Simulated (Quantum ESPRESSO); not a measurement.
# Bands by layer and vacuum level of monolayer T-TiTe2, part 6 of 7

How far below the vacuum do the levels of monolayer T-TiTe2 lie, and where along the normal do they sit? Spin–orbit coupling is left out of the bands unless a step names it.

What experiments report for this system:
- Band energy, conduction band minimum at M against Fermi level: -0.08 eV (ARPES, 21.2 eV photons; MBE-grown single layer, measured above the CDW transition; Relative to Fermi level, so depends on doping and substrate charge transfer; telluride end of the alloy series). “Controlling the Charge Density Wave Transition in Single-Layer TiTe2xSe2(1–x) Alloys by Band Gap Engineering”, 2023, pmc:10786161.

Quantum ESPRESSO 7.5; DFT, PBEsol, plane waves, ultrasoft GBRV pseudopotentials, scalar-relativistic.

So far. Step 2 (The crystal that the slab is cut from: self-consistent …): The run ends at a pressure of -2.23 GPa, with forces up to 0.10 eV/Å. Step 4 (Projected DOS and spectra): At the Fermi level the DOS is 1.29 states/eV a cell, and on the broadened curves Ti 3d holds 69 % of the total there.

## (8) Bands by layer

The bands are solved at chosen points on the fixed potential, and their plane-wave coefficients give each state's share by layer.

Input file bands.in:

```
&control
  calculation = 'bands'
  prefix = 'pes'
  outdir = './tmp'
  pseudo_dir = './pp'
  verbosity = 'high'
/
&system
  ibrav = 0
  nat = 3
  ntyp = 2
  ecutwfc = 40.0
  ecutrho = 200.0
  occupations = 'smearing'
  nbnd = 20
  smearing = 'fd'
  degauss = 0.00147
/
&electrons
  conv_thr = 1.8e-08
  mixing_beta = 0.3
  electron_maxstep = 120
  mixing_mode = 'local-TF'
  diago_full_acc = .true.
/
ATOMIC_SPECIES
Te 127.6000 te_pbesol_v1.uspp.F.UPF
Ti 47.8670 ti_pbesol_v1.4.uspp.F.UPF
CELL_PARAMETERS angstrom
 3.777000210 0.000000000 0.000000000
 -1.888500100 3.270976610 0.000000000
 0.000000000 0.000000000 18.415349950
ATOMIC_POSITIONS crystal
Te 0.666666670 0.333333330 0.591387910
Ti 0.000000000 0.000000000 0.500000000
Te 0.333333330 0.666666670 0.408612090
K_POINTS crystal
48
 0.33333333 0.33333333 0.00000000 1
 0.31666667 0.31666667 0.00000000 1
 0.30000000 0.30000000 0.00000000 1
 0.28333333 0.28333333 0.00000000 1
 0.26666667 0.26666667 0.00000000 1
 0.25000000 0.25000000 0.00000000 1
 ! [... 40 more points ...]
 0.36666667 0.26666667 0.00000000 1
 0.35000000 0.30000000 0.00000000 1
```

On the command line:

```
OMP_NUM_THREADS=1 mpirun -n 4 pw.x -nk 4 -in bands.in > bands.out
```

Output:

```text
[banner, memory and clock lines left out]
Program PWSCF v.7.5 starts

          URL

     Atomic positions and unit cell read from directory:
     ./tmp/pes.save/

     Message from routine setup:
     using ibrav=0 with symmetry is DISCOURAGED, use correct ibrav instead

     G-vector sticks info

     bravais-lattice index     =            0
     lattice parameter (alat)  =       7.1375  a.u.
     unit-cell volume          =    1535.3275 (a.u.)^3
     number of atoms/cell      =            3
     number of atomic types    =            2
     number of electrons       =        24.00
     number of Kohn-Sham states=           20
     kinetic-energy cutoff     =      40.0000  Ry
     charge density cutoff     =     200.0000  Ry
     Exchange-correlation= SLA  PW   PSX  PSC
                           (   1   4  10   8   0   0   0)

     celldm(1)=   7.137496  celldm(2)=   0.000000  celldm(3)=   0.000000
     celldm(4)=   0.000000  celldm(5)=   0.000000  celldm(6)=   0.000000

     crystal axes: (cart. coord. in units of alat)
               a(1) = (   1.000000   0.000000   0.000000 )
               a(2) = (  -0.500000   0.866025   0.000000 )
               a(3) = (   0.000000   0.000000   4.875655 )

     reciprocal axes: (cart. coord. in units 2 pi/alat)
               b(1) = (  1.000000  0.577351 -0.000000 )
               b(2) = (  0.000000  1.154701  0.000000 )
               b(3) = (  0.000000 -0.000000  0.205101 )

     PseudoPot. # 1 for Te read from file:
     ./pp/te_pbesol_v1.uspp.F.UPF
     Pseudo is Ultrasoft + core correction, Zval =  6.0
     Generated by new atomic code, or converted to UPF format
     Using radial grid of  891 points,  5 beta functions with:
                l(1) =   0
                l(2) =   0
                l(3) =   1
                l(4) =   1
                l(5) =   2
     Q(r) pseudized with  6 coefficients,  rinner =    1.800   1.800   1.800
                                                       1.800   1.800

     PseudoPot. # 2 for Ti read from file:
     ./pp/ti_pbesol_v1.4.uspp.F.UPF
     Pseudo is Ultrasoft + core correction, Zval = 12.0
     Generated by new atomic code, or converted to UPF format
     Using radial grid of  851 points,  6 beta functions with:
                l(1) =   0
                l(2) =   0
                l(3) =   1
                l(4) =   1
                l(5) =   2
                l(6) =   2
     Q(r) pseudized with  6 coefficients,  rinner =    1.000   1.000   1.000
                                                       1.000   1.000

     atomic species   valence    mass     pseudopotential
     Te                6.00   127.60000     Te( 1.00)
     Ti               12.00    47.86700     Ti( 1.00)

     12 Sym. Ops., with inversion, found

                                    s                        frac. trans.

      isym =  1     identity

 cryst.   s( 1) = (     1          0          0      )
                  (     0          1          0      )
                  (     0          0          1      )

 cart.    s( 1) = (  1.0000000  0.0000000  0.0000000 )
                  (  0.0000000  1.0000000  0.0000000 )
                  (  0.0000000  0.0000000  1.0000000 )

      isym =  2     180 deg rotation - cart. axis [1,0,0]

 cryst.   s( 2) = (     1          0          0      )
                  (    -1         -1          0      )
                  (     0          0         -1      )

 cart.    s( 2) = (  1.0000000 -0.0000000  0.0000000 )
                  (  0.0000000 -1.0000000  0.0000000 )
                  (  0.0000000  0.0000000 -1.0000000 )

      isym =  3     120 deg rotation - cryst. axis [0,0,1]

 cryst.   s( 3) = (     0          1          0      )
                  (    -1         -1          0      )
                  (     0          0          1      )

 cart.    s( 3) = ( -0.5000000 -0.8660258  0.0000000 )
                  (  0.8660250 -0.5000000  0.0000000 )
                  (  0.0000000  0.0000000  1.0000000 )

      isym =  4     120 deg rotation - cryst. axis [0,0,-1]

 cryst.   s( 4) = (    -1         -1          0      )
                  (     1          0          0      )
                  (     0          0          1      )

 cart.    s( 4) = ( -0.5000000  0.8660258  0.0000000 )
                  ( -0.8660250 -0.5000000  0.0000000 )
                  (  0.0000000  0.0000000  1.0000000 )

      isym =  5     180 deg rotation - cryst. axis [0,1,0]

 cryst.   s( 5) = (    -1         -1          0      )
[...]
cart.    s( 5) = ( -0.5000000 -0.8660258  0.0000000 )
[...]
isym =  6     180 deg rotation - cryst. axis [1,1,0]

 cryst.   s( 6) = (     0          1          0      )
[...]
cart.    s( 6) = ( -0.5000000  0.8660258  0.0000000 )
[...]
isym =  7     inversion

 cryst.   s( 7) = (    -1          0          0      )
[...]
cart.    s( 7) = ( -1.0000000 -0.0000000  0.0000000 )
[...]
isym =  8     inv. 180 deg rotation - cart. axis [1,0,0]

 cryst.   s( 8) = (    -1          0          0      )
[...]
cart.    s( 8) = ( -1.0000000  0.0000000  0.0000000 )
[...]
isym =  9     inv. 120 deg rotation - cryst. axis [0,0,1]

 cryst.   s( 9) = (     0         -1          0      )
[...]
cart.    s( 9) = (  0.5000000  0.8660258  0.0000000 )
[...]
isym = 10     inv. 120 deg rotation - cryst. axis [0,0,-1]

 cryst.   s(10) = (     1          1          0      )
[...]
cart.    s(10) = (  0.5000000 -0.8660258  0.0000000 )
[...]
isym = 11     inv. 180 deg rotation - cryst. axis [0,1,0]

 cryst.   s(11) = (     1          1          0      )
                  (     0         -1          0      )
                  (     0          0          1      )

 cart.    s(11) = (  0.5000000  0.8660258  0.0000000 )
                  (  0.8660250 -0.5000000  0.0000000 )
                  (  0.0000000  0.0000000  1.0000000 )

      isym = 12     inv. 180 deg rotation - cryst. axis [1,1,0]

 cryst.   s(12) = (     0         -1          0      )
                  (    -1          0          0      )
                  (     0          0          1      )

 cart.    s(12) = (  0.5000000 -0.8660258  0.0000000 )
                  ( -0.8660250 -0.5000000  0.0000000 )
                  (  0.0000000  0.0000000  1.0000000 )

   Cartesian axes

     site n.     atom                  positions (alat units)
         1        Te     tau(   1) = (   0.5000000   0.2886750   2.8834034  )
         2        Ti     tau(   2) = (   0.0000000   0.0000000   2.4378275  )
[...]
k(    7) = (   0.2333333   0.4041454   0.0000000), wk =   0.0416667
        k(    8) = (   0.2166667   0.3752779   0.0000000), wk =   0.0416667
        k(    9) = (   0.2000000   0.3464103   0.0000000), wk =   0.0416667
        k(   10) = (   0.1833333   0.3175428   0.0000000), wk =   0.0416667
        k(   11) = (   0.1666667   0.2886753   0.0000000), wk =   0.0416667
        k(   12) = (   0.1500000   0.2598077   0.0000000), wk =   0.0416667
        k(   13) = (   0.1333333   0.2309402   0.0000000), wk =   0.0416667
        k(   14) = (   0.1166667   0.2020727   0.0000000), wk =   0.0416667
        k(   15) = (   0.1000000   0.1732052   0.0000000), wk =   0.0416667
        k(   16) = (   0.0833333   0.1443376   0.0000000), wk =   0.0416667
[...]
cryst. coord.
[...]
k(   41) = (   0.4666667   0.0666667   0.0000000), wk =   0.0416667
        k(   42) = (   0.4500000   0.1000000   0.0000000), wk =   0.0416667
        k(   43) = (   0.4333333   0.1333333   0.0000000), wk =   0.0416667
        k(   44) = (   0.4166667   0.1666667   0.0000000), wk =   0.0416667
        k(   45) = (   0.4000000   0.2000000   0.0000000), wk =   0.0416667
        k(   46) = (   0.3833333   0.2333333   0.0000000), wk =   0.0416667
        k(   47) = (   0.3666667   0.2666667   0.0000000), wk =   0.0416667
        k(   48) = (   0.3500000   0.3000000   0.0000000), wk =   0.0416667

     Dense  grid:    73207 G-vectors     FFT dimensions: (  36,  36, 160)

     Smooth grid:    52455 G-vectors     FFT dimensions: (  30,  30, 144)

     Dynamical RAM for                 wfc:       2.00 MB

     Dynamical RAM for     wfc (w. buffer):       2.00 MB

     Dynamical RAM for           str. fact:       2.23 MB

     Dynamical RAM for           local pot:       0.00 MB

     Dynamical RAM for          nlocal pot:       4.40 MB

     Dynamical RAM for                qrad:       2.27 MB

     Dynamical RAM for          rho,v,vnew:       8.10 MB

     Dynamical RAM for           G-vectors:       4.59 MB

     Dynamical RAM for          h,s,v(r/c):       0.07 MB

     Dynamical RAM for          <psi|beta>:       0.01 MB

     Dynamical RAM for                 psi:       4.00 MB

     Dynamical RAM for                hpsi:       4.00 MB

     Dynamical RAM for                spsi:       4.00 MB

     Dynamical RAM for      wfcinit/wfcrot:       4.01 MB

     Dynamical RAM for           addusdens:      53.34 MB

     The potential is recalculated from file :
     ./tmp/pes.save/charge-density

     negative rho (up, down):  3.427E-03 0.000E+00
     Starting wfcs are   18 randomized atomic wfcs +    2 random wfcs

     Band Structure Calculation
     Davidson diagonalization with overlap

     Computing kpt #:     1  of    12 on this pool

     Computing kpt #:     2  of    12 on this pool

     Computing kpt #:     3  of    12 on this pool

     Computing kpt #:     4  of    12 on this pool

     Computing kpt #:     5  of    12 on this pool

     Computing kpt #:     6  of    12 on this pool

     Computing kpt #:     7  of    12 on this pool

     Computing kpt #:     8  of    12 on this pool

     Computing kpt #:     9  of    12 on this pool

     Computing kpt #:    10  of    12 on this pool

     Computing kpt #:    11  of    12 on this pool

     Computing kpt #:    12  of    12 on this pool

     ethr =  7.50E-11,  avg # of iterations = 46.6

     End of band structure calculation

          k = 0.3333 0.5774 0.0000 (  6591 PWs)   bands (ev):

   -57.7330 -34.1160 -34.1160 -34.0518 -10.7150 -10.7150  -4.3646  -4.1520
    -4.1520  -3.1163  -2.3535  -2.3535   0.4806   0.7699   0.7699   2.0166
     2.0166   4.7336   5.8770   5.8770

          k = 0.3167 0.5485 0.0000 (  6577 PWs)   bands (ev):

   -57.7330 -34.1180 -34.1137 -34.0518 -10.7335 -10.7106  -4.4433  -4.1761
    -4.0247  -3.0943  -2.3810  -2.3274   0.4737   0.7493   0.7929   1.8893
     2.1555   4.7487   5.7423   5.9493

          k = 0.3000 0.5196 0.0000 (  6581 PWs)   bands (ev):

   -57.7331 -34.1197 -34.1113 -34.0520 -10.7733 -10.7160  -4.5261  -4.2066
    -3.8279  -3.0347  -2.4344  -2.2795   0.4609   0.7302   0.8113   1.7765
     2.3007   4.7963   5.5362   6.0397

          k = 0.2833 0.4907 0.0000 (  6583 PWs)   bands (ev):

   -57.7331 -34.1207 -34.1090 -34.0522 -10.8360 -10.7323  -4.5578  -4.2302
    -3.6178  -2.9482  -2.5145  -2.2086   0.4456   0.7142   0.8194   1.6876
     2.4367   4.8764   5.3383   6.1366

          k = 0.2667 0.4619 0.0000 (  6579 PWs)   bands (ev):

   -57.7332 -34.1212 -34.1066 -34.0525 -10.9211 -10.7603  -4.5328  -4.2363
    -3.4064  -2.8430  -2.6168  -2.1152   0.4221   0.7012   0.8240   1.6261
     2.5471   4.9860   5.1855   6.2057

          k = 0.2500 0.4330 0.0000 (  6543 PWs)   bands (ev):

   -57.7334 -34.1210 -34.1043 -34.0530 -11.0265 -10.7998  -4.4522  -4.2188
    -3.2092  -2.7270  -2.7238  -2.0011   0.3815   0.6908   0.8385   1.5890
     2.6163   5.0959   5.1174   6.1260

          k = 0.2333 0.4041 0.0000 (  6551 PWs)   bands (ev):

   -57.7336 -34.1201 -34.1021 -34.0535 -11.1485 -10.8501  -4.3210  -4.1746
    -3.0845  -2.7848  -2.5925  -1.8702   0.3227   0.6825   0.8699   1.5718
     2.6352   5.0719   5.2452   5.9187

          k = 0.2167 0.3753 0.0000 (  6547 PWs)   bands (ev):

   -57.7338 -34.1186 -34.1000 -34.0542 -11.2829 -10.9098  -4.1490  -4.1035
    -3.1326  -2.6850  -2.4493  -1.7276   0.2537   0.6761   0.9131   1.5735
     2.6058   5.0948   5.2792   5.8005

          k = 0.2000 0.3464 0.0000 (  6549 PWs)   bands (ev):

[...]
2.5394   5.1240   5.1364   5.8498

          k = 0.1833 0.3175 0.0000 (  6535 PWs)   bands (ev):

[...]
2.4504   4.9246   5.1103   5.8340

          k = 0.1667 0.2887 0.0000 (  6529 PWs)   bands (ev):

[...]
2.3521   4.7089   5.0313   5.6834

          k = 0.1500 0.2598 0.0000 (  6547 PWs)   bands (ev):

[...]
2.2559   4.5055   4.9046   5.5057

          k = 0.1333 0.2309 0.0000 (  6547 PWs)   bands (ev):

[...]
2.1737   4.3191   4.7582   5.3326

          k = 0.1167 0.2021 0.0000 (  6557 PWs)   bands (ev):

[...]
2.2294   4.1514   4.6112   5.1713

          k = 0.1000 0.1732 0.0000 (  6541 PWs)   bands (ev):

[...]
2.4103   4.0029   4.4740   5.0234

          k = 0.0833 0.1443 0.0000 (  6549 PWs)   bands (ev):

[...]
2.5823   3.8735   4.3525   4.8893

[...]
k = 0.4667 0.3464 0.0000 (  6570 PWs)   bands (ev):

[...]
2.6028   4.2882   4.6553   5.5489

          k = 0.4500 0.3753 0.0000 (  6576 PWs)   bands (ev):

[...]
2.5875   4.4327   4.8198   5.9102

          k = 0.4333 0.4041 0.0000 (  6580 PWs)   bands (ev):

[...]
2.5603   4.5800   4.9809   6.3625

          k = 0.4167 0.4330 0.0000 (  6576 PWs)   bands (ev):

[...]
2.5175   4.6980   5.1481   6.2126

          k = 0.4000 0.4619 0.0000 (  6577 PWs)   bands (ev):

   -57.7331 -34.1240 -34.1054 -34.0522 -10.7909 -10.7845  -4.9155  -4.2447
    -3.2421  -2.8081  -2.3707  -2.2867   0.2564   0.7839   0.8386   1.8168
     2.4556   4.7685   5.3266   6.0195

          k = 0.3833 0.4907 0.0000 (  6591 PWs)   bands (ev):

   -57.7331 -34.1222 -34.1081 -34.0521 -10.7674 -10.7541  -4.7796  -4.1995
    -3.5293  -2.9252  -2.3695  -2.3224   0.3507   0.7996   0.7997   1.7874
     2.3723   4.7886   5.5145   5.8878

          k = 0.3667 0.5196 0.0000 (  6577 PWs)   bands (ev):

   -57.7330 -34.1203 -34.1109 -34.0519 -10.7454 -10.7295  -4.6281  -4.1639
    -3.8014  -3.0253  -2.3564  -2.3481   0.4239   0.7692   0.8006   1.8179
     2.2679   4.7723   5.7000   5.8299

          k = 0.3500 0.5485 0.0000 (  6581 PWs)   bands (ev):

   -57.7330 -34.1182 -34.1136 -34.0518 -10.7273 -10.7150  -4.4689  -4.1466
    -4.0330  -3.0928  -2.3595  -2.3476   0.4681   0.7579   0.7888   1.8991
     2.1466   4.7459   5.8326   5.8483

     XML data file, pseudopotentials, collected wavefunctions

                                        0.00s GPU  (     559 calls)
```

Wall time 8.9 s (4 MPI ranks of AMD EPYC 9R45, shared host); 35 s of CPU time.

A(k,E), total over k along the path and E. Zero: Fermi level.

Ten even steps from '_' (0.01 eV⁻¹) to '@' (3.40 eV⁻¹), each cell a mean:
```
____________::==**++++******++++**++====--::++##**==::______
________________::==++++++++++==--______..::::..____________
____________________::++%%**::..____________________________
__::========--..::++##==::==**==========**%%%%%%%%++==--..__
%%++........++##**--..______..--==--====::________--====**%%
..::--======::..________________............________........
@@@@%%%%%%%%##%%%%%%%%##**##%%%%%%%%%%%%%%########%%%%%%@@@@
--====++++++====--====**@@##==::....________......::======--
____________......::##%%##%%%%**==========------==--________
____________..--++**==______--++****==----------..__________
________--====++****==========++==--++++==--::::==..________
++++====--++##++**====%%@@%%++==**++==++**%%%%%%##@@##**++++
==++##%%%%==::==..--==..__..--==..--::__..--++++**%%%%##++==
==============--==..____________------====::________::======
++++--::++%%##==..______________..==%%**--..__________::**++
%%######==..__..--====--------==--..__--==--============**%%
______________________......____________..==--::--====--..__
______________________________________________....__________
____________________________________________________________
____________________________________________________________
____________________________________________________________
____________________________________________________________
```
Columns: k along the path (Å⁻¹) from 0 to 2.62; rows upwards: E (eV) from -7.7 to 5.08.

A(k,E), top over k along the path and E. Zero: Fermi level.

Ten even steps from '0' (0.00 eV⁻¹) to '9' (0.91 eV⁻¹), each cell a mean:
```
100000135556565555454268752001
000000001345554320001321000000
000000000026973100000000000000
012333212575246544456777743210
541001476310001333331000033345
012333100000000011000000000100
332233456788888765432100001223
011111111124652110000000012110
000000000144135322222222210000
000000245530002565433333000000
000135556744444654664333410000
555435755334553254346888798655
458984241220002213201345578854
554445433100000033444200002555
663258741000000003764100001266
988741013333233331035455555579
000000000001110000001443344410
000000000000000000000012100000
000000000000000000000000000000
000000000000000000000000000000
000000000000000000000000000000
000000000000000000000000000000
```
Columns: k along the path (Å⁻¹) from 0 to 2.62; rows upwards: E (eV) from -7.7 to 5.08.

[end of part 6 of 7]

[Logs are printed without paths, hosts, clocks, repeated set-up lines and the standing remarks that a program may print on its own settings, such as how far it seeks lower states.]

[Hosts, paths, dates, database ids (printed as entryN), source tags and the programs' standing remarks are cut or masked in the printed files.]

[Maps of the electrostatic potential energy from the unnamed code leave out the sawtooth potential of an applied field or a dipole correction, so their vacuum need not be flat; work functions include it.]
